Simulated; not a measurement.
# Bands by layer and vacuum level of monolayer ScCl3

Aim: the bands that angle-resolved photoemission would see on monolayer ScCl3, and the vacuum level.

Method: DFT, PBEsol, plane-wave PAW, default files, scalar-relativistic.

### Step 1. Set-up

The cell holds 8 atoms: 6 Cl and 2 Sc. Its edges and angles: a = 6.384 Å, b = 6.384 Å, c = 17.916 Å, α = 90.0°, β = 90.0°, γ = 120.0°. It derives from ScCl3. How the cell was made: sheets cut from a layered crystal; 1 sheet. Regions: L1, 3 atoms (3 Cl); L2, 2 atoms (2 Sc); L3, 3 atoms (3 Cl). Vacuum lies along c.

### Step 2. Relaxation

Levels and vacuum steps follow bond lengths, so the atoms are relaxed first. A dispersion term is on.

input.yaml reads:

```yaml
crystal:
  lattice:
    - [6.384, 0.0, 0.0]
    - [-3.192, 5.528706178, 0.0]
    - [0.0, 0.0, 17.91592]
  atoms:
    - { symbol: Cl, position: [0.999966667, 0.333333333, 0.581377903] }
    - { symbol: Cl, position: [0.333366667, 3.3333e-05, 0.581377903] }
    - { symbol: Cl, position: [0.666666667, 0.666633333, 0.581377903] }
    - { symbol: Sc, position: [0.333333333, 0.666666667, 0.50003308] }
    - { symbol: Sc, position: [0.0, 0.0, 0.49996692] }
    - { symbol: Cl, position: [0.333366667, 0.333333333, 0.418622097] }
    - { symbol: Cl, position: [0.999966667, 0.666633333, 0.418622097] }
    - { symbol: Cl, position: [0.666666667, 3.3333e-05, 0.418622097] }
kpoints:
  mp_grid: { grid: [3, 3, 1] }
scf:
  occupations: { method: fermi_dirac, width: 0.02 }
  n_extra_bands: 8
hamiltonian:
  xc: pbesol
  pseudopotentials: { kind: paw }
  dispersion: d3bj
output:
  forces: true
  write_potential: true
  volumetric_format: []
relax:
  f_tol: 0.03
  max_steps: 45
```

Command:

```console
$ dft run input.yaml --threads 4 --pin off --max-ram 8192MiB --backend cpu --events-out ev --progress --plain --runs-dir out
```

Numbers of over 12 decimals in the logs are rounded to 6 here.

Output:

```text
scf.n_extra_bands = 8 over 32 filled bands (N_el = 64.0): the run solves 40 bands
Engine: dft, x86_64-unknown-linux-gnu
Pseudopotentials: kind: paw
Pseudopotential: Cl, paw, valence charge 7, recommended cutoff 420 eV (normal), Cl.paw
Pseudopotential: Sc, paw, valence charge 11, recommended cutoff 420 eV (normal), Sc.paw
Functional definition: PBEsol
  exchange = pbesol_x
  correlation = pbesol_c
Crystal: 8 atoms, lattice volume = 632.347 Å³
Basis set: ecut = 420 eV, 12359 PW (Γ), exchange–correlation on 90×90×240 points (8 copies of the dense FFT grid, shifted against one another)
Bands: 40, of which v1, the nominal top of the filled ones, is band 32 counted from 1 (31 counted from 0)
Symmetry: 6 space group operations
Space group: P-3 (ITA 147), of the structure as read, at distance tolerance 8.6e-5 Å
k-points: 3 of 9
Non-local potential: Cl, projectors of the file, l = 0: 2, l = 1: 2, l = 2: 2
Non-local potential: Sc, projectors of the file, l = 0: 3, l = 1: 2, l = 2: 3, l = 3: 1
PAW form: soft (Blöchl's): semilocal exchange-correlation on the pseudo side does not see the compensation charge
PAW frozen core: Cl, regenerated for the run's functional, and the local potential with it (the file was generated under x = pbe(κ = 0.804, μ = 0.219515), c = pbe(β = 0.066725))
PAW frozen core: Sc, regenerated for the run's functional, and the local potential with it (the file was generated under x = pbe(κ = 0.804, μ = 0.219515), c = pbe(β = 0.066725))
PAW one-centre angular grid: Cl, 110 points (default); XC on 64 Gauss nodes
PAW one-centre angular grid: Sc, 590 points (default); XC on 64 Gauss nodes
Initial density: superposition of atomic densities (neutral atoms: chi_scale 0, normalization atom), corrected by the library's trained network
Initial wavefunctions: pseudopotential atomic-orbital guess
Functional: x = pbesol(κ = 0.804, μ = 0.123457), c = pbesol(β = 0.046)
SCF iter   1: F=—  HF=-10604.990173 eV  |F-HF|=—  |Δ(HF+E_count)|=         —  Δρ=2.30e-3  dr2=6.38e-2  ethr=1.77e-3  ⟨swp⟩=9.3  Hψ=541  notcnv=0
preconditioner: auto → Resta (q_TF=auto, 1.862 Å⁻¹)  ε∞=2.6  [insulator: Δε(μ)=3.239 eV  Ē_g=8.116 eV  σ=0.020 eV  W_gap=1.00  n_scr=64 (ndim 8)  ℏωp=10.2 eV  f_vac=0.649  D(μ)=0.00/eV (n_scr^D=0)  ε∞_Penn≈2.6  vacuum switching on, ρ_ref=4.8e-3 e/Å³]
SCF iter   2: F=—  HF=-10604.979046 eV  |F-HF|=—  |Δ(HF+E_count)|=   1.11e-2  Δρ=1.04e-3  dr2=7.47e-3  ethr=9.97e-5  ⟨swp⟩=2.3  Hψ=218  notcnv=0  defer=6
SCF iter   3: F=—  HF=-10604.977938 eV  |F-HF|=—  |Δ(HF+E_count)|=   1.11e-3  Δρ=4.31e-4  dr2=1.41e-3  ethr=1.17e-5  ⟨swp⟩=3.0  Hψ=230  notcnv=0  defer=6
SCF iter   4: F=—  HF=-10604.978138 eV  |F-HF|=—  |Δ(HF+E_count)|=   2.01e-4  Δρ=1.99e-4  dr2=3.08e-4  ethr=2.21e-6  ⟨swp⟩=1.0  Hψ=114  notcnv=0  defer=6
iter 5 did not close the SCF: its close was put off for the readings that it lacked (scf_convergence_deferred on its scf_iter line)
SCF iter   5: F=-10604.978234 eV  HF=-10604.978231 eV  |F-HF|=2.72e-6  |Δ(HF+E_count)|=   9.30e-5  Δρ=4.43e-5  dr2=1.57e-5  ethr=4.81e-7  ⟨swp⟩=2.3  Hψ=187  notcnv=0  defer=6
SCF iter   6: F=-10604.978237 eV  HF=-10604.978238 eV  |F-HF|=5.89e-8  |Δ(HF+E_count)|=   6.36e-6  Δρ=6.06e-6  dr2=4.31e-7  ethr=2.45e-8  ⟨swp⟩=8.0  Hψ=926  notcnv=0
SCF 1 converged in 6 iterations: F = -10604.978237 eV  dr2 = 4.31e-7
  greatest PAW one-centre occupation: 0.998 electrons in one spin orbital (limit 2), on the Sc atom at site 4 (counted from 0), in its partial waves of l = 0
relax step   1: F+E_penalty+E_count = -10604.97823746 eV  Δ(F+E_penalty+E_count) = +0.000e0 eV  max|allowed force component| = 8.241e-1 eV/Å  Δτ_max = 0.0000 Å  (6 SCF iters, dr2 threshold 2.25e-5 eV, accepted)
Initial density: handed on by an earlier stage of this run
Initial wavefunctions: those handed on with the density
iter 1 solved again at ethr=1.65e-3 eV; its pass at ethr=3.10e-3 eV (dr2=1.05e0 eV) is discarded
SCF iter   1: F=—  HF=-10605.743518 eV  |F-HF|=—  |Δ(HF+E_count)|=         —  Δρ=7.94e-3  dr2=1.12e0  ethr=1.65e-3  ⟨swp⟩=1.0  Hψ=445  notcnv=0  defer=6
preconditioner: auto → Resta (q_TF=auto, 1.862 Å⁻¹)  ε∞=2.4  [insulator: Δε(μ)=3.546 eV  Ē_g=8.518 eV  σ=0.020 eV  W_gap=1.00  n_scr=64 (ndim 8)  ℏωp=10.2 eV  f_vac=0.665  D(μ)=0.00/eV (n_scr^D=0)  ε∞_Penn≈2.4  vacuum switching on, ρ_ref=5.3e-3 e/Å³]
SCF iter   2: F=—  HF=-10605.525124 eV  |F-HF|=—  |Δ(HF+E_count)|=   2.18e-1  Δρ=4.00e-3  dr2=1.25e-1  ethr=1.65e-3  ⟨swp⟩=3.0  Hψ=204  notcnv=0  defer=6
SCF iter   3: F=—  HF=-10605.493704 eV  |F-HF|=—  |Δ(HF+E_count)|=   3.14e-2  Δρ=1.40e-3  dr2=1.16e-2  ethr=1.95e-4  ⟨swp⟩=3.3  Hψ=228  notcnv=0  defer=6
SCF iter   4: F=—  HF=-10605.490990 eV  |F-HF|=—  |Δ(HF+E_count)|=   2.71e-3  Δρ=2.99e-4  dr2=7.80e-4  ethr=1.82e-5  ⟨swp⟩=3.0  Hψ=221  notcnv=0  defer=6
SCF iter   5: F=—  HF=-10605.490984 eV  |F-HF|=—  |Δ(HF+E_count)|=   5.97e-6  Δρ=9.90e-5  dr2=8.44e-5  ethr=1.22e-6  ⟨swp⟩=3.0  Hψ=228  notcnv=0  defer=6
SCF iter   6: F=-10605.490973 eV  HF=-10605.490972 eV  |F-HF|=8.87e-7  |Δ(HF+E_count)|=   1.21e-5  Δρ=1.48e-5  dr2=2.52e-6  ethr=6.63e-8  ⟨swp⟩=11.0  Hψ=1075  notcnv=0
SCF 2 converged in 6 iterations: F = -10605.490973 eV  dr2 = 2.52e-6
relax step   2: F+E_penalty+E_count = -10605.49097296 eV  Δ(F+E_penalty+E_count) = -5.127e-1 eV  max|allowed force component| = 3.781e-1 eV/Å  Δτ_max = 0.1949 Å  (6 SCF iters, dr2 threshold 4.24e-5 eV, accepted)
iter 1 solved again at ethr=1.04e-4 eV; its pass at ethr=3.10e-3 eV (dr2=6.67e-2 eV) is discarded
SCF iter   1: F=—  HF=-10605.570675 eV  |F-HF|=—  |Δ(HF+E_count)|=         —  Δρ=2.18e-3  dr2=6.53e-2  ethr=1.04e-4  ⟨swp⟩=1.3  Hψ=424  notcnv=0  defer=6
preconditioner: auto → Resta (q_TF=auto, 1.862 Å⁻¹)  ε∞=2.3  [insulator: Δε(μ)=4.043 eV  Ē_g=8.948 eV  σ=0.020 eV  W_gap=1.00  n_scr=64 (ndim 8)  ℏωp=10.2 eV  f_vac=0.657  D(μ)=0.00/eV (n_scr^D=0)  ε∞_Penn≈2.3  vacuum switching on, ρ_ref=5.8e-3 e/Å³]
SCF iter   2: F=—  HF=-10605.556415 eV  |F-HF|=—  |Δ(HF+E_count)|=   1.43e-2  Δρ=1.15e-3  dr2=8.90e-3  ethr=1.02e-4  ⟨swp⟩=3.0  Hψ=196  notcnv=0  defer=6
SCF iter   3: F=—  HF=-10605.554394 eV  |F-HF|=—  |Δ(HF+E_count)|=   2.02e-3  Δρ=5.29e-4  dr2=1.90e-3  ethr=1.39e-5  ⟨swp⟩=2.0  Hψ=186  notcnv=0  defer=6
SCF iter   4: F=—  HF=-10605.554130 eV  |F-HF|=—  |Δ(HF+E_count)|=   2.64e-4  Δρ=2.23e-4  dr2=4.20e-4  ethr=2.97e-6  ⟨swp⟩=1.7  Hψ=117  notcnv=0  defer=6
SCF iter   5: F=—  HF=-10605.554059 eV  |F-HF|=—  |Δ(HF+E_count)|=   7.05e-5  Δρ=4.96e-5  dr2=1.79e-5  ethr=6.56e-7  ⟨swp⟩=2.0  Hψ=161  notcnv=0  defer=6
SCF iter   6: F=-10605.554061 eV  HF=-10605.554061 eV  |F-HF|=1.03e-7  |Δ(HF+E_count)|=   1.63e-6  Δρ=6.76e-6  dr2=5.54e-7  ethr=1.40e-8  ⟨swp⟩=10.0  Hψ=924  notcnv=0
SCF 3 converged in 6 iterations: F = -10605.554061 eV  dr2 = 5.54e-7
relax step   3: F+E_penalty+E_count = -10605.55406060 eV  Δ(F+E_penalty+E_count) = -6.309e-2 eV  max|allowed force component| = 3.508e-2 eV/Å  Δτ_max = 0.0921 Å  (6 SCF iters, dr2 threshold 8.93e-6 eV, accepted)
SCF iter   1: F=—  HF=-10605.555375 eV  |F-HF|=—  |Δ(HF+E_count)|=         —  Δρ=2.58e-4  dr2=6.66e-4  ethr=2.02e-5  ⟨swp⟩=3.0  Hψ=258  notcnv=0  defer=6
preconditioner: auto → Resta (q_TF=auto, 1.862 Å⁻¹)  ε∞=2.3  [insulator: Δε(μ)=3.949 eV  Ē_g=8.855 eV  σ=0.020 eV  W_gap=1.00  n_scr=64 (ndim 8)  ℏωp=10.2 eV  f_vac=0.658  D(μ)=0.00/eV (n_scr^D=0)  ε∞_Penn≈2.3  vacuum switching on, ρ_ref=5.7e-3 e/Å³]
SCF iter   2: F=—  HF=-10605.555212 eV  |F-HF|=—  |Δ(HF+E_count)|=   1.64e-4  Δρ=1.36e-4  dr2=1.11e-4  ethr=1.04e-6  ⟨swp⟩=2.0  Hψ=195  notcnv=0  defer=6
SCF iter   3: F=—  HF=-10605.555188 eV  |F-HF|=—  |Δ(HF+E_count)|=   2.36e-5  Δρ=6.10e-5  dr2=2.81e-5  ethr=1.74e-7  ⟨swp⟩=2.3  Hψ=185  notcnv=0  defer=6
SCF iter   4: F=—  HF=-10605.555020 eV  |F-HF|=—  |Δ(HF+E_count)|=   1.68e-4  Δρ=1.18e-5  dr2=8.20e-7  ethr=4.38e-8  ⟨swp⟩=2.3  Hψ=181  notcnv=0  defer=6
SCF iter   5: F=-10605.555020 eV  HF=-10605.555020 eV  |F-HF|=3.50e-8  |Δ(HF+E_count)|=   1.85e-7  Δρ=3.80e-6  dr2=5.60e-8  ethr=1.56e-10  ⟨swp⟩=9.7  Hψ=844  notcnv=0
SCF 4 converged in 5 iterations: F = -10605.555020 eV  dr2 = 5.60e-8
relax step   4: F+E_penalty+E_count = -10605.55501977 eV  Δ(F+E_penalty+E_count) = -9.592e-4 eV  max|allowed force component| = 1.251e-3 eV/Å  Δτ_max = 0.0130 Å  (5 SCF iters, accepted)
NSCF: frozen V_eff on 3 k-points
the search or the solves at the SCF's close seem to have found levels that the self-consistency loop had missed (the run counts 1). By its estimate they hold under 1e-12 electrons; where the run keeps them, the occupations were computed again with them
WARN: The output density's exchange-correlation potential varies sharply where the density is thin. Do not read a vacuum level from v_tot or v_xc, or from such a field of the output density. On a cell that repeats whose density bears no net charge and no dipole along the vacuum's axis use v_es (v_loc + v_h of the components); under efield.dipole_correction with no amplitude use v_es + v_field, which holds any externa [...]
SCF converged after 5 iterations
Free energy (F): -10605.555020 eV
Harris-Foulkes:  -10605.555020 eV  (|F-HF|=3.50e-8)
Internal energy: -10605.555020 eV  (E = F + TS)
E sigma→0 (E₀):  -10605.555020 eV
Fermi energy:    -2.986240 eV
--- Per-component energies (eV) ---
  E_band       = -1022.228310
  E_kinetic    = 1487.171052
  E_local      = -21788.886405  (includes V_loc(G=0)·N_el)
  E_nonlocal   = 333.771274
  E_hartree    = 10071.624047
  E_xc         = -843.624766
  E_vxc        = -986.607030  (∫ρ·V_xc dr)
  E_paw        = -5711.849971  (= ΣΔE_a)
  E_vpaw       = -210.936345  (= ΣTr[D̂ρ^β])
  E_aug_tail   = 0.000585  (compensation charges beyond the density's cutoff)
  E_ewald      = 5846.426212
  E_disp       = -0.915690  (pairwise vdW)
  E_core_change = 0.728643  (= ΣΔE_core)
  E_smearing   = -0.000000  (= −TS)
  E_closure    = 0.000000  (closes the sum)
  Σ components = -10605.555020   (vs F -10605.555020, Δ=0.00e0)
--- Forces (eV/Å), atoms counted from 1 ---
  atom   1  Cl    -0.00125129    -0.00026787     0.00045312
  atom   2  Cl     0.00039366     0.00121758     0.00045312
  atom   3  Cl     0.00085763    -0.00094971     0.00045312
  atom   4  Sc    -0.00000000     0.00000000    -0.00084771
  atom   5  Sc     0.00000000    -0.00000000     0.00084771
  atom   6  Cl     0.00125129     0.00026787    -0.00045312
  atom   7  Cl    -0.00039366    -0.00121758    -0.00045312
  atom   8  Cl    -0.00085763     0.00094971    -0.00045312
  max |Σ_I F_I| component: 1.19e-18 eV/Å
--- Band table (eV) ---
  k-point 0: bands = [... 28 lower, -5.1359, -5.1359, -4.9605, -4.9605, -0.6826, -0.6826, -0.6770, -0.6643, ... 4 higher]
  k-point 1: bands = [... 28 lower, -5.3656, -5.2270, -5.0473, -4.9985, -0.9250, -0.9198, -0.6310, -0.5351, ... 4 higher]
  k-point 2: bands = [... 28 lower, -5.3764, -5.2617, -5.1033, -5.1033, -1.0051, -1.0051, -0.6677, -0.5521, ... 4 higher]
--- Relaxed structure (4 steps of the walk, 4 accepted, 0 SCFs on fresh bases) ---
  F+E_penalty+E_count = -10605.55501977 eV   max|allowed force component| = 1.251e-3 eV/Å
  atoms:
    - { symbol: Cl, position: [1.030400, 0.333326, 0.578517] }
    - { symbol: Cl, position: [0.302927, -0.030400, 0.578517] }
    - { symbol: Cl, position: [0.666674, 0.697073, 0.578517] }
    - { symbol: Sc, position: [0.333333, 0.666667, 0.500013] }
    - { symbol: Sc, position: [2.1655175593706714e-17, 5.187113428791836e-17, 0.499987] }
    - { symbol: Cl, position: [0.302934, 0.333340, 0.421483] }
    - { symbol: Cl, position: [1.030407, 0.697066, 0.421483] }
    - { symbol: Cl, position: [0.666660, -0.030407, 0.421483] }
```

Wall time 4.9 s (4 threads of AMD EPYC 7B13 (Zen 3), shared host); peak memory 0.91 GiB.

The steps of the relaxation:

| step | energy less that of the first step (eV) | largest force component (eV/Å) |
| --- | --- | --- |
| 1 | 0.0000 | 0.8241 |
| 2 | -0.5127 | 0.3781 |
| 3 | -0.5758 | 0.0351 |
| 4 | -0.5768 | 0.0013 |

Forces are held to the 6 operations that the run works with; a distortion that breaks them can't arise in this run.

The atoms that moved most (Å):

| atom | dx | dy | dz | length |
| --- | --- | --- | --- | --- |
| Cl6 | -0.194 | 0.000 | 0.051 | 0.201 |
| Cl3 | -0.097 | 0.168 | -0.051 | 0.201 |
| Cl2 | -0.097 | -0.168 | -0.051 | 0.201 |
| Cl7 | 0.097 | 0.168 | 0.051 | 0.201 |
| Cl8 | 0.097 | -0.168 | 0.051 | 0.201 |
| Cl1 | 0.194 | 0.000 | -0.051 | 0.201 |

A gap read on the k-mesh alone can miss the band edges.

This step gave:

- free energy: -10605.5550 eV
- Fermi energy: -2.986 eV
- symmetry operations: 6
- gap on the k-mesh: 3.955 eV
- ionisation potential, upper face: 8.166 eV
- upper vacuum level less the lowest empty level (Kohn–Sham affinity): 4.210 eV
- ionisation potential, lower face: 8.166 eV

The relaxation ends 72 meV an atom lower, with a largest force component of 0.0013 eV/Å.

### Step 3. Layer-resolved bands, DOS and potential

The main run: bands along the zone's path, the projected DOS and the planar potential.

input.yaml reads:

```yaml
crystal:
  lattice:
    - [6.3840000001, 0.0, 0.0]
    - [-3.1920000001, 5.5287061779, 0.0]
    - [0.0, 0.0, 17.91592]
  atoms:
    - { symbol: Cl, position: [1.0303996214, 0.3333262954, 0.578516558] }
    - { symbol: Cl, position: [0.302926674, -0.0303996214, 0.578516558] }
    - { symbol: Cl, position: [0.6666737046, 0.697073326, 0.578516558] }
    - { symbol: Sc, position: [0.3333333333, 0.6666666667, 0.5000133508] }
    - { symbol: Sc, position: [0.0, 0.0, 0.4999866492] }
    - { symbol: Cl, position: [0.3029337119, 0.3333403712, 0.421483442] }
    - { symbol: Cl, position: [1.0304066593, 0.6970662881, 0.421483442] }
    - { symbol: Cl, position: [0.6666596288, -0.0304066593, 0.421483442] }
kpoints:
  mp_grid: { grid: [6, 6, 1] }
scf:
  occupations: { method: fermi_dirac, width: 0.02 }
  n_extra_bands: 13
hamiltonian:
  xc: pbesol
  pseudopotentials: { kind: paw }
output:
  forces: true
  write_potential: true
  volumetric_format: []
  efg: { contact_densities: true }
  dos:
    projected: true
    de: 0.05
    e_range: [-30, 12]
    method: { smearing: { sigma: 0.12, scheme: gaussian } }
  eigenstates:
    kpoints:
      - [0.33333333, 0.33333333, 0.0]
      - [0.31666667, 0.31666667, 0.0]
      - [0.3, 0.3, 0.0]
      - [0.28333333, 0.28333333, 0.0]
      - [0.26666667, 0.26666667, 0.0]
      - [0.25, 0.25, 0.0]
      # [... 40 more points ...]
      - [0.36666667, 0.26666667, 0.0]
      - [0.35, 0.3, 0.0]
    e_range: [-8.0, 6.0]
    unfold:
      supercell_matrix: [[1, 0, 0], [0, 1, 0], [0, 0, 1]]
      layers:
        axis: 3
        edges: [0.198218, 0.441109, 0.46651, 0.53349, 0.558891, 0.801781]
```

Output:

```text
[...]
Crystal: 8 atoms, lattice volume = 632.347 Å³
Basis set: ecut = 420 eV, 12359 PW (Γ), exchange–correlation on 90×90×240 points (8 copies of the dense FFT grid, shifted against one another)
Bands: 45, of which v1, the nominal top of the filled ones, is band 32 counted from 1 (31 counted from 0)
Symmetry: 6 space group operations
[...]
k-points: 8 of 36
[...]
SCF iter   1: F=—  HF=-10604.652191 eV  |F-HF|=—  |Δ(HF+E_count)|=         —  Δρ=2.32e-3  dr2=6.15e-2  ethr=1.77e-3  ⟨swp⟩=9.0  Hψ=1746  notcnv=0
[...]
SCF iter   7: F=-10604.639520 eV  HF=-10604.639520 eV  |F-HF|=3.09e-9  |Δ(HF+E_count)|=   1.70e-7  Δρ=6.78e-7  dr2=3.73e-9  ethr=1.56e-10  ⟨swp⟩=20.8  Hψ=2683  notcnv=0
SCF 1 converged in 7 iterations: F = -10604.639520 eV  dr2 = 3.73e-9
[...]
NSCF: frozen V_eff on 48 k-points
[...]
SCF converged after 7 iterations
Free energy (F): -10604.639520 eV
[...]
Internal energy: -10604.639520 eV  (E = F + TS)
E sigma→0 (E₀):  -10604.639520 eV
Fermi energy:    -2.988649 eV
[...]
--- Forces (eV/Å), atoms counted from 1 ---
  atom   1  Cl     0.00460897    -0.00026863     0.02289964
  atom   2  Cl    -0.00253712    -0.00385717     0.02289964
  atom   3  Cl    -0.00207185     0.00412580     0.02289964
  atom   4  Sc     0.00000000    -0.00000000    -0.00084444
  atom   5  Sc     0.00000000     0.00000000     0.00084444
  atom   6  Cl    -0.00460897     0.00026863    -0.02289964
  atom   7  Cl     0.00253712     0.00385717    -0.02289964
  atom   8  Cl     0.00207185    -0.00412580    -0.02289964
  max |Σ_I F_I| component: 6.94e-18 eV/Å
--- PAW observables at the nuclei: V_zz in 10²¹ V/m², potentials from the cell's mean, atoms counted from 1 ---
  atom   1  Cl V_zz =    -5.154609   η = 0.5077   by run symmetry: allowed
            electrostatic potential = -1765.992596 V   contact ρ = 24017.754550 e/Å³
  atom   2  Cl V_zz =    -5.154609   η = 0.5077   by run symmetry: allowed
            electrostatic potential = -1765.992596 V   contact ρ = 24017.754550 e/Å³
  atom   3  Cl V_zz =    -5.154609   η = 0.5077   by run symmetry: allowed
            electrostatic potential = -1765.992596 V   contact ρ = 24017.754550 e/Å³
  atom   4  Sc V_zz =    +0.103209   η = 0.0000   by run symmetry: allowed
            electrostatic potential = -2355.473735 V   contact ρ = 48427.606126 e/Å³
  atom   5  Sc V_zz =    +0.103209   η = 0.0000   by run symmetry: allowed
            electrostatic potential = -2355.473735 V   contact ρ = 48427.606126 e/Å³
  atom   6  Cl V_zz =    -5.154609   η = 0.5077   by run symmetry: allowed
            electrostatic potential = -1765.992596 V   contact ρ = 24017.754550 e/Å³
  atom   7  Cl V_zz =    -5.154609   η = 0.5077   by run symmetry: allowed
            electrostatic potential = -1765.992596 V   contact ρ = 24017.754550 e/Å³
  atom   8  Cl V_zz =    -5.154609   η = 0.5077   by run symmetry: allowed
            electrostatic potential = -1765.992596 V   contact ρ = 24017.754550 e/Å³
--- Band table (eV; the first three rows and the last of 8) ---
  k-point 0: bands = [... 28 lower, -5.1361, -5.1361, -4.9608, -4.9608, -0.6827, -0.6827, -0.6771, -0.6643, ... 9 higher]
  k-point 1: bands = [... 28 lower, -5.2110, -5.1605, -5.0898, -5.0050, -0.8135, -0.7635, -0.6655, -0.4935, ... 9 higher]
  k-point 2: bands = [... 28 lower, -5.3658, -5.2272, -5.0475, -4.9987, -0.9251, -0.9199, -0.6311, -0.5352, ... 9 higher]
  k-point 7: bands = [... 28 lower, -5.3766, -5.2619, -5.1035, -5.1035, -1.0052, -1.0052, -0.6678, -0.5521, ... 9 higher]
```

Elapsed: 17 s, on 4 threads; peak memory 1.5 GiB; 63 s of CPU time.

The column dr2 measures how far the density is from self-consistency, as an energy; F and HF (Harris–Foulkes) agree once it is small.

Numbers from this step:

```
free energy                                                         : -10604.6395 eV
Fermi energy                                                        : -2.989 eV
gap on the k-mesh                                                   : 3.942 eV
zero of energy                                                      : valence-band maximum
share of occupied states in no projected shell                      : 0.0037 of the occupied states in the window
ionisation potential, upper face                                    : 8.153 eV
upper vacuum level less the lowest empty level (Kohn–Sham affinity) : 4.212 eV
ionisation potential, lower face                                    : 8.153 eV
```

(Part 1 of 3 ends here.)

[Logs are printed without paths, hosts, clocks, repeated set-up lines and the standing remarks that a program may print on its own settings, such as how far it seeks lower states.]

[Hosts, paths, dates, database ids (printed as entryN), source tags and the programs' standing remarks are cut or masked in the printed files.]

[Maps of the electrostatic potential energy from the program leave out the sawtooth potential of an applied field or a dipole correction, so their vacuum need not be flat; work functions include it.]
